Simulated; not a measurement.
# How well the gap of BAs (F-43m) can be computed, part 3 of 3

Aim: a best estimate of the quasiparticle gap of BAs (F-43m), with each correction and its cost laid out.

Density functionals, hybrids, G0W0, plane waves, PAW. Known limits of the many-body steps: not at the basis limit; no spin-orbit coupling; coarse k mesh.

So far. Step 12 (G0W0, 6×6×6 mesh, 175 empty bands, screening to 200 eV): Against the run with 6×6×6 mesh, 81 empty bands, screening to 120 eV, the gap moves by +0.07 eV.

In doubt: masses and optical values from hybrid runs of this build are listed as unsure (step 14), which bears on the screening that GW takes from such a start.

### Step 13. G0W0@PBE, 4×4×4 mesh, 81 empty bands, screening to 120 eV

Level of this step: G0W0 on PBE, plane waves, PAW.

Only the mesh changes. It samples the long-range screening, which converges on its own terms. Bands and cutoff differ from the step before, so it is read against an earlier run that matches them.

The input, input.yaml:

```yaml
crystal:
  lattice:
    - [0.0, 2.3885, 2.3885]
    - [2.3885, 0.0, 2.3885]
    - [2.3885, 2.3885, 0.0]
  atoms:
    - { symbol: B, position: [0.0, 0.0, 0.0] }
    - { symbol: As, position: [0.25, 0.25, 0.25] }
kpoints:
  mp_grid: { grid: [4, 4, 4] }
hamiltonian:
  xc: pbe
scf:
  occupations: { method: fixed }
gw:
  n_empty_bands: 81
  ecut_chi: 120
  qp_bands: [v2, c2]
  qp_kpoints: band_edges
  screening: { model: contour_deformation }
```

The run is started by

```bash
> dft run input.yaml --threads 3 --pin off --max-ram 92160MiB --backend cuda --events-out ev --progress --plain --runs-dir out --devices 1 --max-vram 13GiB  # rebuilt from the run's record
```

Numbers of over 12 decimals in the logs are rounded to 6 here.

What it wrote:

```text
GPUs: using 1 of 1 available (devices: 1).
[...]
GPU FFT provider: cuFFT
GPU libraries: cuBLAS 13.8.2, cuFFT 12.4.0, cuSOLVER 12.3.4
Crystal: 2 atoms, lattice volume = 27.252 Å³
Basis set: ecut = 420 eV, 531 PW (Γ)
Bands: 13, of which v1, the nominal top of the filled ones, is band 9 counted from 1 (8 counted from 0)
Symmetry: 24 space group operations
[...]
k-points: 8 of 64 (time reversal used)
[...]
1    11     15.8104    -8.6118    -4.9158   -13.8816  0.7884    16.1647    16.1644  root
[...]
6     8      7.0803   -17.0069     2.6576   -13.7037  0.7651     6.4295     6.4348  root
     6     9      7.0803   -17.0069     2.6576   -13.7037  0.7651     6.4295     6.4348  root
     6    10     12.5872    -7.7640    -4.2210   -12.0140  0.8039    12.6162    12.6162  root
     6    11     12.6001    -7.4698    -4.3194   -11.9164  0.8082    12.7274    12.7272  root
[key lines of the parts left out:]
SCF converged after 6 iterations
Free energy (F): -5011.922122 eV
Fermi energy:    11.165030 eV
```

It took 2.6 s on 1 × NVIDIA H100 80GB HBM3 (shared by 6 runs) with 3 threads of AMD EPYC 7R13 (Zen 3), shared host; peak memory 1 GiB.

Numbers from this step:

* bands summed: 90
* RPA ε∞ on this mesh (eigenvalues): 14.19, 14.19, 14.19
* plane waves in the screening matrix: 65
* G0W0 gap on the mesh: 1.902 eV
* k of the valence top: 0, 0, 0
* k of the conduction bottom: 0, -0.5, -0.5
* starting gap on the mesh: 1.422 eV
* least direct G0W0 gap on the computed points: 4.040 eV

Against the run with 6×6×6 mesh, 81 empty bands, screening to 120 eV, the gap moves by +0.03 eV, while the start moved by +0.14 eV. A band edge is found at another k point on this mesh.

### Step 14. G0W0@HSE06, 6×6×6 mesh, 81 empty bands, screening to 120 eV

One-shot GW remembers its start. Another functional's orbitals and levels show by how much.

This step: G0W0 on HSE06, plane waves, PAW.

input.yaml: that of step 13 with these lines changed.

```diff
@@ -9,5 +9,5 @@
 kpoints:
-  mp_grid: { grid: [4, 4, 4] }
+  mp_grid: { grid: [6, 6, 6] }
 hamiltonian:
-  xc: pbe
+  xc: hse06
 scf:
```

What it wrote:

```text
GPUs: using 1 of 1 available (devices: 1).
[...]
GPU FFT provider: cuFFT
GPU libraries: cuBLAS 13.8.2, cuFFT 12.4.0, cuSOLVER 12.3.4
Crystal: 2 atoms, lattice volume = 27.252 Å³
Basis set: ecut = 420 eV, 531 PW (Γ)
Bands: 13, of which v1, the nominal top of the filled ones, is band 9 counted from 1 (8 counted from 0)
Symmetry: 24 space group operations
[...]
k-points: 16 of 216 (time reversal used)
[...]
1    10     14.9405    -9.3305    -4.3598   -13.7770  0.8108    15.0272    15.0272  root
     1    11     15.8145    -8.8300    -4.4185   -13.3287  0.8081    15.8948    15.8947  root
[...]
12     8      6.2724   -16.8656     2.2948   -14.4391  0.7882     6.1405     6.1407  root
    12     9      6.2724   -16.8656     2.2948   -14.4391  0.7882     6.1405     6.1407  root
    12    10     12.8126    -7.7194    -3.9283   -11.5929  0.8233    12.7578    12.7578  root
    12    11     12.8840    -7.4540    -4.0120   -11.4671  0.8273    12.8851    12.8851  root
[key lines of the parts left out:]
Free energy (F): -5013.475669 eV
Fermi energy:    10.743537 eV
```

Wall time 12 s (1 × NVIDIA H100 80GB HBM3 (shared by 6 runs) with 3 threads); peak memory 1.3 GiB.

This step gave:

| Quantity | Value |
| --- | --- |
| bands summed | 90 |
| RPA ε∞ on this mesh (eigenvalues) | 8.391, 8.391, 8.391 |
| plane waves in the screening matrix | 65 |
| G0W0 gap on the mesh | 2.140 eV |
| k of the valence top | 0, 0, 0 |
| k of the conduction bottom | 0, 0.3333, 0.3333 |
| starting gap on the mesh | 1.938 eV |
| least direct G0W0 gap on the computed points | 4.406 eV |

Against the run with 6×6×6 mesh, 81 empty bands, screening to 120 eV on PBE, the gap moves by +0.27 eV, while the start moved by +0.66 eV.

### Step 15. G0W0@PBE, 6×6×6 mesh, 81 empty bands, screening to 120 eV, plasmon pole

A plasmon pole stands in for the full frequency dependence of the screening; this run shows what that costs in accuracy.

This step: G0W0 on PBE, plane waves, PAW.

input.yaml: that of step 14 with these lines changed.

```diff
@@ -11,3 +11,3 @@
 hamiltonian:
-  xc: hse06
+  xc: pbe
 scf:
@@ -19,2 +19,2 @@
   qp_kpoints: band_edges
-  screening: { model: contour_deformation }
+  screening: { model: godby_needs }
```

What it wrote:

```text
GPUs: using 1 of 1 available (devices: 1).
[...]
GPU FFT provider: cuFFT
GPU libraries: cuBLAS 13.8.2, cuFFT 12.4.0, cuSOLVER 12.3.4
Crystal: 2 atoms, lattice volume = 27.252 Å³
Basis set: ecut = 420 eV, 531 PW (Γ)
Bands: 13, of which v1, the nominal top of the filled ones, is band 9 counted from 1 (8 counted from 0)
Symmetry: 24 space group operations
[...]
k-points: 16 of 216 (time reversal used)
[...]
1    11     15.2984    -9.0525    -4.5928   -14.0341  0.8026    15.6879    15.6871  root
[...]
12     8      7.0555   -16.8511     2.4446   -13.7043  0.7887     6.3503     6.3533  root
    12     9      7.0555   -16.8511     2.4446   -13.7043  0.7887     6.3503     6.3533  root
    12    10     12.5682    -7.9415    -4.0784   -12.0336  0.8137    12.5819    12.5819  root
    12    11     12.5786    -7.6522    -4.1297   -11.9417  0.8170    12.7385    12.7384  root
[key lines of the parts left out:]
SCF converged after 6 iterations
Free energy (F): -5012.081585 eV
Fermi energy:    11.131865 eV
```

Elapsed: 6.4 s, on 1 × NVIDIA H100 80GB HBM3 (shared by 6 runs) with 3 threads; peak memory 1 GiB.

Numbers from this step:

* bands summed: 90
* plasmon-pole fit frequency: 30.18 eV
* RPA ε∞ on this mesh (eigenvalues): 10.60, 10.60, 10.60
* plane waves in the screening matrix: 65
* G0W0 gap on the mesh: 1.851 eV
* k of the valence top: 0, 0, 0
* k of the conduction bottom: 0, 0.3333, 0.3333
* starting gap on the mesh: 1.281 eV
* least direct G0W0 gap on the computed points: 4.076 eV

Against the run with 6×6×6 mesh, 81 empty bands, screening to 120 eV, the gap moves by −0.02 eV.

### Step 16. G0W0@PBE, 6×6×6 mesh, 81 empty bands, screening to 120 eV, hard PAW files

Other atomic data (hard PAW) test the pseudisation: the cutoff goes from 420 to 710 eV, with the same valence electrons.

input.yaml: that of step 15 with these lines changed.

```diff
@@ -12,2 +12,3 @@
   xc: pbe
+  pseudopotentials: { kind: paw, source: dft }
 scf:
@@ -19,2 +20,2 @@
   qp_kpoints: band_edges
-  screening: { model: godby_needs }
+  screening: { model: contour_deformation }
```

What it wrote:

```text
GPUs: using 1 of 1 available (devices: 1).
[...]
GPU FFT provider: cuFFT
GPU libraries: cuBLAS 13.8.2, cuFFT 12.4.0, cuSOLVER 12.3.4
Crystal: 2 atoms, lattice volume = 27.252 Å³
Basis set: ecut = 710 eV, 1211 PW (Γ)
Bands: 13, of which v1, the nominal top of the filled ones, is band 9 counted from 1 (8 counted from 0)
Symmetry: 24 space group operations
[...]
k-points: 16 of 216 (time reversal used)
[...]
1    11     15.2293    -9.0510    -4.6146   -14.0290  0.7868    15.5940    15.5927  root
[...]
12     8      6.9851   -16.8489     2.4864   -13.7048  0.7652     6.3213     6.3274  root
    12     9      6.9851   -16.8489     2.4864   -13.7048  0.7652     6.3213     6.3274  root
    12    10     12.4982    -7.9424    -4.0392   -12.0378  0.8043    12.5545    12.5545  root
    12    11     12.5085    -7.6744    -4.1302   -11.9605  0.8086    12.6646    12.6644  root
[key lines of the parts left out:]
SCF converged after 7 iterations
Free energy (F): -5012.118612 eV
Fermi energy:    11.060173 eV
```

Elapsed: 9.3 s, on 1 × NVIDIA H100 80GB HBM3 (shared by 6 runs) with 3 threads; peak memory 1 GiB.

Numbers from this step:

| Item | Value |
| --- | --- |
| bands summed | 90 |
| RPA ε∞ on this mesh (eigenvalues) | 10.59, 10.59, 10.59 |
| plane waves in the screening matrix | 65 |
| G0W0 gap on the mesh | 1.876 eV |
| k of the valence top | 0, 0, 0 |
| k of the conduction bottom | 0, 0.3333, 0.3333 |
| starting gap on the mesh | 1.282 eV |
| least direct G0W0 gap on the computed points | 4.070 eV |

Against the run with 6×6×6 mesh, 81 empty bands, screening to 120 eV, the gap moves by +0.004 eV.

### Step 17. G0W0@LDA, 6×6×6 mesh, 81 empty bands, screening to 120 eV

This step: G0W0 on LDA, plane waves, PAW.

input.yaml: that of step 16 with these lines changed.

```diff
@@ -11,4 +11,3 @@
 hamiltonian:
-  xc: pbe
-  pseudopotentials: { kind: paw, source: dft }
+  xc: lda
 scf:
```

What it wrote:

```text
GPUs: using 1 of 1 available (devices: 1).
[...]
GPU FFT provider: cuFFT
GPU libraries: cuBLAS 13.8.2, cuFFT 12.4.0, cuSOLVER 12.3.4
Crystal: 2 atoms, lattice volume = 27.252 Å³
Basis set: ecut = 420 eV, 531 PW (Γ)
Bands: 13, of which v1, the nominal top of the filled ones, is band 9 counted from 1 (8 counted from 0)
Symmetry: 24 space group operations
[...]
k-points: 16 of 216 (time reversal used)
[...]
1    11     14.9811    -9.0891    -4.6879   -14.3780  0.7857    15.5860    15.5821  root
[...]
12     8      6.7759   -16.8589     2.4183   -13.9899  0.7641     6.3225     6.3253  root
    12     9      6.7759   -16.8589     2.4183   -13.9899  0.7641     6.3225     6.3253  root
    12    10     12.1828    -7.6511    -4.1874   -12.2790  0.8081    12.6248    12.6234  root
    12    11     12.2733    -7.9539    -4.0941   -12.3148  0.8032    12.5407    12.5401  root
[key lines of the parts left out:]
SCF converged after 6 iterations
Free energy (F): -4923.500317 eV
Fermi energy:    10.846708 eV
```

The job ended after 10 s (1 × NVIDIA H100 80GB HBM3 (shared by 6 runs) with 3 threads; peak memory 1 GiB; 10 s of CPU time).

Numbers from this step:

```
bands summed                                 : 90
RPA ε∞ on this mesh (eigenvalues)            : 10.76, 10.76, 10.76
plane waves in the screening matrix          : 65
G0W0 gap on the mesh                         : 1.853 eV
k of the valence top                         : 0, 0, 0
k of the conduction bottom                   : 0, 0.3333, 0.3333
starting gap on the mesh                     : 1.228 eV
least direct G0W0 gap on the computed points : 4.066 eV
```

Against the run with 6×6×6 mesh, 81 empty bands, screening to 120 eV on HSE06, the gap moves by −0.29 eV, while the start moved by −0.71 eV.

### Step 18. The ladder

Times are wall times on 1 × NVIDIA H100 80GB HBM3 (shared by 6 runs) with 3 threads of AMD EPYC 7R13 (Zen 3), shared host, good to a factor of about two. G0W0 rows are gaps on the mesh, lowered by the amount that the mesh misses the start's edges, a rough step that assumes the same correction there.

| level | gap (eV) | least direct gap (eV) | time |
| --- | --- | --- | --- |
| PBE | 1.18 | 3.28 | 2.1 s |
| LDA | 1.13 | 3.25 | 6.1 s |
| PBE+SOC | 1.12 | 3.08 | 2.5 s |
| r2SCAN | 1.37 | 3.44 | 4.6 s |
| HSE06 | 1.83 | 4.12 | 7.3 s |
| PBE0 | 2.51 | 4.79 | 12 s |
| DDH-PBE0 | 1.71 | 3.89 | 22 s |
| G0W0@PBE (28 empty bands) | 1.58 | - | 3.6 s |
| G0W0@PBE (81 empty bands) | 1.78 | - | 3.9 s |
| G0W0@PBE (175 empty bands) | 1.85 | - | 6.3 s |
| G0W0@PBE (81 empty bands, 4×4×4) | 1.66 | - | 2.6 s |
| G0W0@HSE06 (81 empty bands) | 2.03 | - | 12 s |
| G0W0@PBE (81 empty bands, plasmon pole) | 1.75 | - | 6.4 s |
| G0W0@PBE (81 empty bands, hard PAW) | 1.78 | - | 9.3 s |
| G0W0@LDA (81 empty bands) | 1.75 | - | 10 s |

### Step 19. Adding up the best estimate

| term | eV | running total (eV) |
| --- | --- | --- |
| G0W0 on the mesh, top rung | 1.943 | 1.943 |
| to the limit, by a line in one over the bands through the two top rungs | +0.068 | 2.011 |
| band edges off the mesh | −0.097 | 1.915 |
| spin-orbit change, from PBE | −0.064 | 1.850 |

Changes that are not added in, each against a run with equal bands and cutoff:

| change | eV |
| --- | --- |
| start HSE06 | +0.27 |
| plasmon pole in place of full frequency | −0.02 |
| hard PAW files | +0.004 |
| start LDA | −0.02 |

### Step 20. What came out

```
PBE gap                                        : 1.18 eV, indirect
HSE06                                          : 1.83 eV
PBE0                                           : 2.51 eV
DDH-PBE0                                       : 1.71 eV
G0W0, top rung on the mesh                     : 1.94 eV
best estimate, G0W0@PBE with spin-orbit change : 1.85 eV
GW settings of the top rung                    : 6×6×6 mesh, 175 empty bands, screening to 200 eV
known limits                                   : one-shot GW, static lattice
```

In words: The best estimate for G0W0@PBE is 1.85 eV, indirect by PBE+SOC, against 1.12 eV at the start (both with spin-orbit coupling). The pair of rungs below gives a limit −0.01 eV away. The term for edges off the mesh assumes that the correction there equals that on the mesh, which is rough. Of the changes left open the largest, +0.27 eV, comes from starting at HSE06. Among the functionals HSE06 comes nearest: −0.09 eV from the estimate without its spin-orbit term (1.91 eV). That ranking leans on the start chosen for G0W0. The RPA ε∞ on the GW mesh averages 10.6 against 9.8 from perturbation theory, which takes a denser mesh of its own: the GW mesh overstates the screening, which tends to leave the correction low. All runs took 2.1 min, 44 % of it in G0W0. Against experiment, by the best estimate: the gap of 1.85 eV lies +0.03 eV from the measured 1.82 eV (indirect, 300 K, 2019); the direct gap of 3.95 eV lies −0.17 eV from the measured 4.12 eV (direct, 300 K, 2019); the gap of 1.85 eV lies −0.17 eV from the measured 2.02 eV (indirect, 300 K, 2019). An exciton line or allowed optical edge lies below the quasiparticle gap by the binding energy; a forbidden edge can push the onset above it. The calculation has static nuclei and no excitons; a measured gap holds zero-point and thermal motion, which mostly lowers it.

[Paths, hosts, dates, memory and timing lines, banners, echoed tables and standing remarks are left out of the program output.]

[Logs are printed without paths, hosts, clocks, repeated set-up lines and the standing remarks that a program may print on its own settings, such as how far it seeks lower states.]

[Runs of the session that timed out or met a known fault of the program may be left out.]

[Cells called generated may have been cut or substituted from an entry of the Crystallography Open Database or the Materials Project.]

[Hosts, paths, dates, database ids (printed as entryN), source tags and the programs' standing remarks are cut or masked in the printed files.]
